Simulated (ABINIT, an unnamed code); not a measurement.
# Iridium (Fm-3m): phonons and their coupling to the electrons, part 5 of 6

Wanted: the coupling constant λ of Iridium (Fm-3m) at ambient pressure.

ABINIT 10.8.3; DFT PBE, scalar-relativistic, plane waves, PseudoDojo norm-conserving pseudopotentials.

So far, electron-phonon coupling constant: step 10 (electron-phonon sums) 0.409. Also logarithmic mean frequency weighted by the coupling (K): step 10 209. The relaxed cell has a = 3.867 Å (conventional setting).

The database entry behind the starting cell differs from later determinations by our own check (0.1 to 0.3 % short, probably kX units), so it need not match the best structure at ambient conditions.

### 11. Electron-phonon sums

The same sum with Gaussians of 0.14 eV shows how far λ hangs on the way of summing.

The input, eph.abi:

```
# electron-phonon driver
optdriver 7
eph_task 1
getwfk_filepath "nscfo_WFK"
getddb_filepath "all_DDB"
getdvdb_filepath "all_DVDB"
ddb_ngqpt 6 6 6
eph_intmeth 1
eph_fsmear 0.005
eph_fsewin 0.15
symdynmat 0
dipdip 0
dipquad 0
quadquad 0
ph_ngqpt 18 18 18
ph_nqshift 1
ph_qshift 0.0 0.0 0.0
ph_intmeth 1
ph_smear 3.0 meV
ph_ndivsm 8
ph_nqpath 3
ph_qpath 
    0.0 0.0 0.0
    0.5 0.0 0.5
    0.625 0.25 0.625
prtphdos 0

# basis, mesh and filling
ecut 30.0
ngkpt 24 24 24
nshiftk 1
shiftk 0.0 0.0 0.0
istwfk *1
occopt 7
tsmear 0.01
nband 15
nstep 100
diemac 1000000.0
prtebands 0
prtgsr 0

# cell and atoms
acell 3*1.0 Angstrom
rprim 
    0.0 1.933734599 1.933734599
    1.933734599 0.0 1.933734599
    1.933734599 1.933734599 0.0
ntypat 1
znucl 77
natom 1
typat 1
xred 
    0.0 0.0 0.0
pp_dirpath "./pseudo"
pseudos "Ir.upf"
```

The run is started by

```console
> OMP_NUM_THREADS=1 mpirun -n 16 abinit eph.abi > eph.log
```

eph.abo, the main output file:

```text
[banners, grids, parts of the stress and lines that vanish by symmetry left out]
- input  file    -> eph.abi
- output file    -> eph.abo
- root for input  files -> ephi
- root for output files -> epho

 Symmetries : space group Fm -3 m (#225); Bravais cF (face-center cubic)
================================================================================
 Values of the parameters that define the memory need of the present run
     intxc =       0    ionmov =       0      iscf =       7    lmnmax =       8
     lnmax =       8     mgfft =      27  mpssoang =       4    mqgrid =    3001
     natom =       1  nloc_mem =       1    nspden =       1   nspinor =       1
    nsppol =       1      nsym =      48    n1xccc =    2501    ntypat =       1
    occopt =       7   xclevel =       2
-    mband =          15        mffmem =           1         mkmem =          26
       mpw =         785          nfft =       19683          nkpt =         413
================================================================================
================================================================================

--------------------------------------------------------------------------------
------------- Echo of variables that govern the present computation ------------
--------------------------------------------------------------------------------
-
- outvars: echo of selected default values
-   iomode0 =  0 , fftalg0 =312 , wfoptalg0 =  0
-
- outvars: echo of global parameters not present in the input file
-  max_nthreads =    1
-
 -outvars: echo values of preprocessed input variables --------
            acell      1.8897261259E+00  1.8897261259E+00  1.8897261259E+00 Bohr
              amu      1.92220000E+02
        ddb_ngqpt        6    6    6
           dipdip           0
          dipquad           0
             ecut      3.00000000E+01 Hartree
       eph_fsewin      1.50000000E-01 Hartree
       eph_fsmear      5.00000000E-03 Hartree
      eph_intmeth           1
-          fftalg         312
           istwfk        1    0    0    0    0    0    0    0    0    0
                         0    0    1    0    0    0    0    0    0    0
                         0    0    0    0    0    0    0    0    0    0
                         0    0    0    0    0    0    0    0    0    0
                         0    0    0    0    0    0    0    0    0    0
                       outvar_i_n : Printing only first  50 k-points.
              ixc     -101130
              kpt      0.00000000E+00  0.00000000E+00  0.00000000E+00
                       4.16666667E-02  0.00000000E+00  0.00000000E+00
                       8.33333333E-02  0.00000000E+00  0.00000000E+00
                       1.25000000E-01  0.00000000E+00  0.00000000E+00
                       [...]
                       outvar_i_n : Printing only first  50 k-points.
         kptrlatt       24    0    0      0   24    0      0    0   24
          kptrlen      1.24028638E+02
P           mkmem          26
            natom           1
            nband          15
            ngfft          27      27      27
             nkpt         413
            nstep         100
             nsym          48
           ntypat           1
              occ      2.000000  2.000000  2.000000  2.000000  2.000000  2.000000
                       2.000000  2.000000  1.000000  0.000000  0.000000  0.000000
                       0.000000  0.000000  0.000000
                       2.000000  2.000000  2.000000  2.000000  2.000000  2.000000
                       [...]
                       prtocc : prtvol=0, do not print more k-points.
           occopt           7
        optdriver           7
       ph_intmeth        1
        ph_ndivsm           8
         ph_ngqpt       18   18   18
        ph_nqpath           3
         ph_smear      1.10247967E-04 Hartree
        prtebands           0
           prtgsr           0
         prtphdos           0
         quadquad           0
            rprim      0.0000000000E+00  1.9337345990E+00  1.9337345990E+00
                       1.9337345990E+00  0.0000000000E+00  1.9337345990E+00
                       1.9337345990E+00  1.9337345990E+00  0.0000000000E+00
          spgroup         225
        symdynmat        0
           symrel      1  0  0   0  1  0   0  0  1      -1  0  0   0 -1  0   0  0 -1
                       0 -1  1   0 -1  0   1 -1  0       0  1 -1   0  1  0  -1  1  0
                      -1  0  0  -1  0  1  -1  1  0       1  0  0   1  0 -1   1 -1  0
                       0  1 -1   1  0 -1   0  0 -1       0 -1  1  -1  0  1   0  0  1
                       [...]
            typat      1
              wtk        0.00007    0.00058    0.00058    0.00058    0.00058    0.00058
                         0.00058    0.00058    0.00058    0.00058    0.00058    0.00058
                         0.00029    0.00043    0.00174    0.00174    0.00174    0.00174
                         0.00174    0.00174    0.00174    0.00174    0.00174    0.00174
                       [...]
                       outvars : Printing only first  50 k-points.
            znucl       77.00000

================================================================================

 chkinp: Checking input parameters for consistency.

================================================================================
== DATASET  1 ==================================================================
-   mpi_nproc: 16, omp_nthreads: 1 (-1 if OMP is not activated)

--- !DatasetInfo
iteration_state: {dtset: 1, }
dimensions: {natom: 1, nkpt: 413, mband: 15, nsppol: 1, nspinor: 1, nspden: 1, mpw: 785, }
cutoff_energies: {ecut:  30.0, pawecutdg:  -1.0, }
electrons: {nelect:   1.70000000E+01, charge:   0.00000000E+00, occopt:   7.00000000E+00, tsmear:   1.00000000E-02, }
meta: {optdriver: 7, eph_task: 1, }
...

 mkfilename: getwfk from: nscfo_WFK

 mkfilename: getddb from: all_DDB

 mkfilename: getdvdb from: all_DVDB

- Reading GS states from WFK file: nscfo_WFK
- Reading DDB from file: all_DDB
- Reading DVDB from file: all_DVDB

  ==== Info on the Cryst% object ====
 Real(R)+Recip(G) space primitive vectors, cartesian coordinates (Bohr,Bohr^-1):
 R(1)=  0.0000000  3.6542288  3.6542288  G(1)= -0.1368278  0.1368278  0.1368278
 R(2)=  3.6542288  0.0000000  3.6542288  G(2)=  0.1368278 -0.1368278  0.1368278
 R(3)=  3.6542288  3.6542288  0.0000000  G(3)=  0.1368278  0.1368278 -0.1368278
 Unit cell volume ucvol=  9.7592670E+01 bohr^3
 Angles (23,13,12)=  6.00000000E+01  6.00000000E+01  6.00000000E+01 degrees
 Time-reversal symmetry is present
 Reduced atomic positions [iatom, xred, symbol]:
    1)    0.0000000  0.0000000  0.0000000  Ir

 DDB file with 16 blocks has been read.
- Cannot find dielectric tensor and Born effective charges in DDB file: all_DDB
 Values initialized with zeros.
- Cannot find quadrupole tensor in DDB file: all_DDB
 Values initialized with zeros.
       Homogeneous q point set in the B.Z.
 Grid q points  :      216
 greater than 80, so only write 20 of them
  1)   0.00000000E+00  0.00000000E+00  0.00000000E+00
  2)   1.66666667E-01  0.00000000E+00  0.00000000E+00
  3)   3.33333333E-01  0.00000000E+00  0.00000000E+00
  4)   5.00000000E-01  0.00000000E+00  0.00000000E+00
  5)  -3.33333333E-01  0.00000000E+00  0.00000000E+00
  6)  -1.66666667E-01  0.00000000E+00  0.00000000E+00
  7)   0.00000000E+00  1.66666667E-01  0.00000000E+00
  8)   1.66666667E-01  1.66666667E-01  0.00000000E+00
  9)   3.33333333E-01  1.66666667E-01  0.00000000E+00
 10)   5.00000000E-01  1.66666667E-01  0.00000000E+00
 11)  -3.33333333E-01  1.66666667E-01  0.00000000E+00
 12)  -1.66666667E-01  1.66666667E-01  0.00000000E+00
 13)   0.00000000E+00  3.33333333E-01  0.00000000E+00
 14)   1.66666667E-01  3.33333333E-01  0.00000000E+00
 15)   3.33333333E-01  3.33333333E-01  0.00000000E+00
 16)   5.00000000E-01  3.33333333E-01  0.00000000E+00
 17)  -3.33333333E-01  3.33333333E-01  0.00000000E+00
 18)  -1.66666667E-01  3.33333333E-01  0.00000000E+00
 19)   0.00000000E+00  5.00000000E-01  0.00000000E+00
 20)   1.66666667E-01  5.00000000E-01  0.00000000E+00

 The interatomic forces have been obtained

--- Pseudopotential description ------------------------------------------------
- pspini: atom type   1  psp file is ./pseudo/Ir.upf

   4.70446538E+02                                ecore*ucvol(ha*bohr**3)
--------------------------------------------------------------------------------

 Linear tetrahedron method.
 Mesh step:  10.0 (meV) with npts: 13450
 From emin: -83.0 to emax:  51.5 (eV)
 Number of k-points in the IBZ: 413
 Fermi level:   1.74623710E+01 (eV)
 Total electron DOS at Fermi level in states/eV:   9.35973917E-01
 Total number of electrons at eF:   17.0

- Writing electron DOS to file: epho_EDOS

 ==== Fermi surface info ====
 FS integration done with gaussian method and broadening:  0.1 (meV)
 Total number of k-points in the full mesh: 13824
 For spin: 1
    Number of BZ k-points close to the Fermi surface: 13824 [100.0 %]
    Maximum number of bands crossing the Fermi level: 5
    min band: 6
    Max band: 10

 q-point =    0.000000E+00    0.000000E+00    0.000000E+00
 Mode number    Frequency (Ha)  Linewidth (Ha)  Lambda(q,n)
    1        0.000000E+00    0.000000E+00    0.000000E+00
    2        0.000000E+00    0.000000E+00    0.000000E+00
    3        0.000000E+00    0.000000E+00    0.000000E+00

 q-point =    1.666667E-01    0.000000E+00    0.000000E+00
 Mode number    Frequency (Ha)  Linewidth (Ha)  Lambda(q,n)
    1        3.108640E-04    3.714326E-07    4.803689E-02
    2        3.108640E-04    3.714352E-07    4.803722E-02
    3        5.762395E-04    1.394525E-06    5.248750E-02

 q-point =    3.333333E-01    0.000000E+00    0.000000E+00
 Mode number    Frequency (Ha)  Linewidth (Ha)  Lambda(q,n)
    1        4.461918E-04    3.149909E-06    1.977382E-01
    2        4.461918E-04    3.149911E-06    1.977383E-01
    3        8.366269E-04    6.436149E-06    1.149207E-01

 q-point =    5.000000E-01    0.000000E+00    0.000000E+00
 Mode number    Frequency (Ha)  Linewidth (Ha)  Lambda(q,n)
    1        5.184242E-04    3.099729E-06    1.441414E-01
    2        5.184242E-04    3.099725E-06    1.441412E-01
    3        8.817383E-04    4.692456E-06    7.543215E-02

 q-point =    1.666667E-01    1.666667E-01    0.000000E+00
 Mode number    Frequency (Ha)  Linewidth (Ha)  Lambda(q,n)
    1        3.965123E-04    6.306539E-07    5.013182E-02
    2        3.965123E-04    6.306539E-07    5.013182E-02
[...]
q-point =    3.333333E-01    1.666667E-01    0.000000E+00
 Mode number    Frequency (Ha)  Linewidth (Ha)  Lambda(q,n)
[...]
q-point =    5.000000E-01    1.666667E-01    0.000000E+00
 Mode number    Frequency (Ha)  Linewidth (Ha)  Lambda(q,n)
[...]
q-point =   -3.333333E-01    1.666667E-01    0.000000E+00
 Mode number    Frequency (Ha)  Linewidth (Ha)  Lambda(q,n)
[...]
q-point =   -1.666667E-01    1.666667E-01    0.000000E+00
 Mode number    Frequency (Ha)  Linewidth (Ha)  Lambda(q,n)
[...]
q-point =    3.333333E-01    3.333333E-01    0.000000E+00
 Mode number    Frequency (Ha)  Linewidth (Ha)  Lambda(q,n)
[...]
q-point =    5.000000E-01    3.333333E-01    0.000000E+00
 Mode number    Frequency (Ha)  Linewidth (Ha)  Lambda(q,n)
[...]
q-point =   -3.333333E-01    3.333333E-01    0.000000E+00
 Mode number    Frequency (Ha)  Linewidth (Ha)  Lambda(q,n)
[...]
q-point =    5.000000E-01    5.000000E-01    0.000000E+00
 Mode number    Frequency (Ha)  Linewidth (Ha)  Lambda(q,n)
[...]
q-point =    5.000000E-01    3.333333E-01    1.666667E-01
 Mode number    Frequency (Ha)  Linewidth (Ha)  Lambda(q,n)
[...]
3        8.102957E-04    5.232525E-06    9.960014E-02

 q-point =   -3.333333E-01    3.333333E-01    1.666667E-01
 Mode number    Frequency (Ha)  Linewidth (Ha)  Lambda(q,n)
    1        6.779162E-04    1.072554E-05    2.916774E-01
    2        6.856841E-04    5.214872E-06    1.386217E-01
    3        7.661682E-04    8.526747E-06    1.815394E-01

 q-point =   -3.333333E-01    5.000000E-01    1.666667E-01
 Mode number    Frequency (Ha)  Linewidth (Ha)  Lambda(q,n)
    1        6.983488E-04    8.522275E-06    2.183969E-01
    2        7.228681E-04    5.663844E-06    1.354656E-01
    3        7.922611E-04    7.936540E-06    1.580266E-01

 lambda=   0.4184

== END DATASET(S) ==============================================================
================================================================================

 -outvars: echo values of variables after computation
            acell      1.8897261259E+00  1.8897261259E+00  1.8897261259E+00 Bohr
           etotal      0.0000000000E+00
            fcart      0.0000000000E+00  0.0000000000E+00  0.0000000000E+00
           strten      0.0000000000E+00  0.0000000000E+00  0.0000000000E+00
================================================================================
```

Numbers from this step:

- electron-phonon coupling constant: 0.4184

Couplings of single modes at the solved wavevectors; frequencies and widths converted from Hartree. Mode couplings, the first 40 of 45 rows:

| q (fractions) | mode | frequency (cm⁻¹) | lambda | linewidth (GHz) |
| --- | --- | --- | --- | --- |
| 0.1667 0 0 | 1 | 68.2 | 0.048 | 2.44 |
| 0.1667 0 0 | 2 | 68.2 | 0.048 | 2.44 |
| 0.1667 0 0 | 3 | 126.5 | 0.0525 | 9.18 |
| 0.3333 0 0 | 1 | 97.9 | 0.1977 | 20.73 |
| 0.3333 0 0 | 2 | 97.9 | 0.1977 | 20.73 |
| 0.3333 0 0 | 3 | 183.6 | 0.1149 | 42.35 |
| 0.5 0 0 | 1 | 113.8 | 0.1441 | 20.4 |
| 0.5 0 0 | 2 | 113.8 | 0.1441 | 20.4 |
| 0.5 0 0 | 3 | 193.5 | 0.0754 | 30.87 |
| 0.1667 0.1667 0 | 1 | 87 | 0.0501 | 4.15 |
| 0.1667 0.1667 0 | 2 | 87 | 0.0501 | 4.15 |
| 0.1667 0.1667 0 | 3 | 135.7 | 0.0134 | 2.7 |
| 0.3333 0.1667 0 | 1 | 112.2 | 0.1125 | 15.47 |
| 0.3333 0.1667 0 | 2 | 133.4 | 0.0314 | 6.1 |
| 0.3333 0.1667 0 | 3 | 172.4 | 0.0928 | 30.16 |
| 0.5 0.1667 0 | 1 | 126.6 | 0.1193 | 20.88 |
| 0.5 0.1667 0 | 2 | 137.9 | 0.213 | 44.23 |
| 0.5 0.1667 0 | 3 | 185 | 0.1309 | 48.97 |
| -0.3333 0.1667 0 | 1 | 118.7 | 0.1683 | 25.9 |
| -0.3333 0.1667 0 | 2 | 137.3 | 0.138 | 28.45 |
| -0.3333 0.1667 0 | 3 | 182.6 | 0.1365 | 49.75 |
| -0.1667 0.1667 0 | 1 | 106.4 | 0.0239 | 2.96 |
| -0.1667 0.1667 0 | 2 | 120.9 | 0.0401 | 6.4 |
| -0.1667 0.1667 0 | 3 | 160.1 | 0.0941 | 26.36 |
| 0.3333 0.3333 0 | 1 | 128 | 0.1465 | 26.24 |
| 0.3333 0.3333 0 | 2 | 128 | 0.1465 | 26.24 |
| 0.3333 0.3333 0 | 3 | 186.6 | 0.1103 | 41.95 |
| 0.5 0.3333 0 | 1 | 134.5 | 0.1846 | 36.48 |
| 0.5 0.3333 0 | 2 | 154.8 | 0.1608 | 42.14 |
| 0.5 0.3333 0 | 3 | 182.7 | 0.1296 | 47.27 |
| -0.3333 0.3333 0 | 1 | 122.6 | 0.2801 | 46.03 |
| -0.3333 0.3333 0 | 2 | 152.2 | 0.2707 | 68.52 |
| -0.3333 0.3333 0 | 3 | 160.5 | 0.3332 | 93.77 |
| 0.5 0.5 0 | 1 | 141.3 | 0.1815 | 39.63 |
| 0.5 0.5 0 | 2 | 141.3 | 0.1815 | 39.63 |
| 0.5 0.5 0 | 3 | 191.1 | 0.1951 | 77.87 |
| 0.5 0.3333 0.1667 | 1 | 144.5 | 0.1222 | 27.9 |
| 0.5 0.3333 0.1667 | 2 | 149.6 | 0.0579 | 14.16 |
| 0.5 0.3333 0.1667 | 3 | 177.8 | 0.0996 | 34.43 |
| -0.3333 0.3333 0.1667 | 1 | 148.8 | 0.2917 | 70.57 |

ω_log is not in the output file: it is worked out here from the mode couplings with the weights of the stars. The run also writes an interpolated α²F; it is smeared by 3 meV, which distorts soft spectra, and is not used here.

λ sums to 0.42 on the q mesh, where the acoustic modes at Γ count as zero, against 0.41 by tetrahedra; the strongest single coupling, 0.33, is that of mode 3 at q = (-0.3333 0.3333 0).

### 12. Electron-phonon sums

The same sum with Gaussians of 0.27 eV shows how far λ hangs on the way of summing.

Changes to eph.abi since step 11:

```diff
@@ -8,3 +8,3 @@
 eph_intmeth 1
-eph_fsmear 0.005
+eph_fsmear 0.01
 eph_fsewin 0.15
```

eph.abo, the main output file:

```text
[banners, grids, parts of the stress and lines that vanish by symmetry left out]
- input  file    -> eph.abi
- output file    -> eph.abo
- root for input  files -> ephi
[...]
Symmetries : space group Fm -3 m (#225); Bravais cF (face-center cubic)
[...]
mpw =         785          nfft =       19683          nkpt =         413
[...]
== DATASET  1 ==================================================================
[...]
cutoff_energies: {ecut:  30.0, pawecutdg:  -1.0, }
[...]
Total number of k-points in the full mesh: 13824
[...]
lambda=   0.4213
[...]
fcart      0.0000000000E+00  0.0000000000E+00  0.0000000000E+00
           strten      0.0000000000E+00  0.0000000000E+00  0.0000000000E+00
================================================================================

[key lines of the parts left out:]
Fermi level:   1.74623710E+01 (eV)
```

Hardware: 16 MPI ranks.

Numbers from this step:

```
electron-phonon coupling constant                   : 0.4213
logarithmic mean frequency weighted by the coupling : 208.1 K
```

Couplings of single modes at the solved wavevectors; frequencies and widths converted from Hartree. Mode couplings, the first 40 of 45 rows:

| q (fractions) | mode | frequency (cm⁻¹) | lambda | linewidth (GHz) |
| --- | --- | --- | --- | --- |
| 0.1667 0 0 | 1 | 68.2 | 0.0623 | 3.17 |
| 0.1667 0 0 | 2 | 68.2 | 0.0623 | 3.17 |
| 0.1667 0 0 | 3 | 126.5 | 0.0494 | 8.63 |
| 0.3333 0 0 | 1 | 97.9 | 0.1852 | 19.41 |
| 0.3333 0 0 | 2 | 97.9 | 0.1852 | 19.41 |
| 0.3333 0 0 | 3 | 183.6 | 0.1061 | 39.11 |
| 0.5 0 0 | 1 | 113.8 | 0.1605 | 22.71 |
| 0.5 0 0 | 2 | 113.8 | 0.1605 | 22.71 |
| 0.5 0 0 | 3 | 193.5 | 0.0853 | 34.91 |
| 0.1667 0.1667 0 | 1 | 87 | 0.0645 | 5.34 |
| 0.1667 0.1667 0 | 2 | 87 | 0.0645 | 5.34 |
| 0.1667 0.1667 0 | 3 | 135.7 | 0.0152 | 3.07 |
| 0.3333 0.1667 0 | 1 | 112.2 | 0.1072 | 14.74 |
| 0.3333 0.1667 0 | 2 | 133.4 | 0.0389 | 7.58 |
| 0.3333 0.1667 0 | 3 | 172.4 | 0.087 | 28.26 |
| 0.5 0.1667 0 | 1 | 126.6 | 0.1236 | 21.64 |
| 0.5 0.1667 0 | 2 | 137.9 | 0.1847 | 38.36 |
| 0.5 0.1667 0 | 3 | 185 | 0.131 | 48.99 |
| -0.3333 0.1667 0 | 1 | 118.7 | 0.1819 | 28 |
| -0.3333 0.1667 0 | 2 | 137.3 | 0.1328 | 27.38 |
| -0.3333 0.1667 0 | 3 | 182.6 | 0.1296 | 47.24 |
| -0.1667 0.1667 0 | 1 | 106.4 | 0.0296 | 3.67 |
| -0.1667 0.1667 0 | 2 | 120.9 | 0.0487 | 7.78 |
| -0.1667 0.1667 0 | 3 | 160.1 | 0.0748 | 20.94 |
| 0.3333 0.3333 0 | 1 | 128 | 0.1556 | 27.88 |
| 0.3333 0.3333 0 | 2 | 128 | 0.1556 | 27.88 |
| 0.3333 0.3333 0 | 3 | 186.6 | 0.1069 | 40.68 |
| 0.5 0.3333 0 | 1 | 134.5 | 0.1904 | 37.62 |
| 0.5 0.3333 0 | 2 | 154.8 | 0.1741 | 45.61 |
| 0.5 0.3333 0 | 3 | 182.7 | 0.1368 | 49.9 |
| -0.3333 0.3333 0 | 1 | 122.6 | 0.2969 | 48.8 |
| -0.3333 0.3333 0 | 2 | 152.2 | 0.2659 | 67.32 |
| -0.3333 0.3333 0 | 3 | 160.5 | 0.282 | 79.37 |
| 0.5 0.5 0 | 1 | 141.3 | 0.1714 | 37.42 |
| 0.5 0.5 0 | 2 | 141.3 | 0.1714 | 37.42 |
| 0.5 0.5 0 | 3 | 191.1 | 0.1546 | 61.71 |
| 0.5 0.3333 0.1667 | 1 | 144.5 | 0.1296 | 29.59 |
| 0.5 0.3333 0.1667 | 2 | 149.6 | 0.0753 | 18.42 |
| 0.5 0.3333 0.1667 | 3 | 177.8 | 0.1116 | 38.59 |
| -0.3333 0.3333 0.1667 | 1 | 148.8 | 0.2735 | 66.18 |

ω_log is not in the output file: it is worked out here from the mode couplings with the weights of the stars. The run also writes an interpolated α²F; it is smeared by 3 meV, which distorts soft spectra, and is not used here.

λ sums to 0.42 on the q mesh, where the acoustic modes at Γ count as zero, against 0.41 by tetrahedra; the strongest single coupling, 0.30, is that of mode 1 at q = (-0.3333 0.3333 0).

### 13. The ways of summing compared

On a dense enough mesh, tetrahedra and narrow Gaussians give the same coupling.

λ by way of summing:

| Fermi-surface sums | lambda (q mesh) | ω_log (K) |
| --- | --- | --- |
| tetrahedra | 0.4094 | 208.9 |
| Gaussian 0.005 Ha | 0.4184 | 208.9 |
| Gaussian 0.01 Ha | 0.4213 | 208.1 |

On the q mesh λ spans 0.41 to 0.42, so the totals agree within 3 %; the q mesh is not tested by this.

### 14. Transition temperature

The McMillan formula in Allen and Dynes' form turns λ and ω_log into an estimate; the Coulomb term μ* isn't computed, so a range is typed.

From lambda and omega_log of the tetrahedron sum on the q mesh; mu* is typed. Tc by μ*:

| mu* | Tc (K) |
| --- | --- |
| 0.1 | 0.999 |
| 0.13 | 0.454 |
| 0.16 | 0.156 |

With λ = 0.41 (the sum on the mesh) the estimate falls from 1.00 to 0.16 K over the range of μ*; Tc hangs exponentially on λ, whose q mesh was not tested.

(Continued in part 6 of 6.)

[Host names and launcher messages were left out of these logs when they were recorded.]

[Logs are printed without paths, hosts, clocks, repeated set-up lines and the standing remarks that a program may print on its own settings, such as how far it seeks lower states.]

[Hosts, paths, dates, database ids (printed as entryN), source tags and the programs' standing remarks are cut or masked in the printed files.]
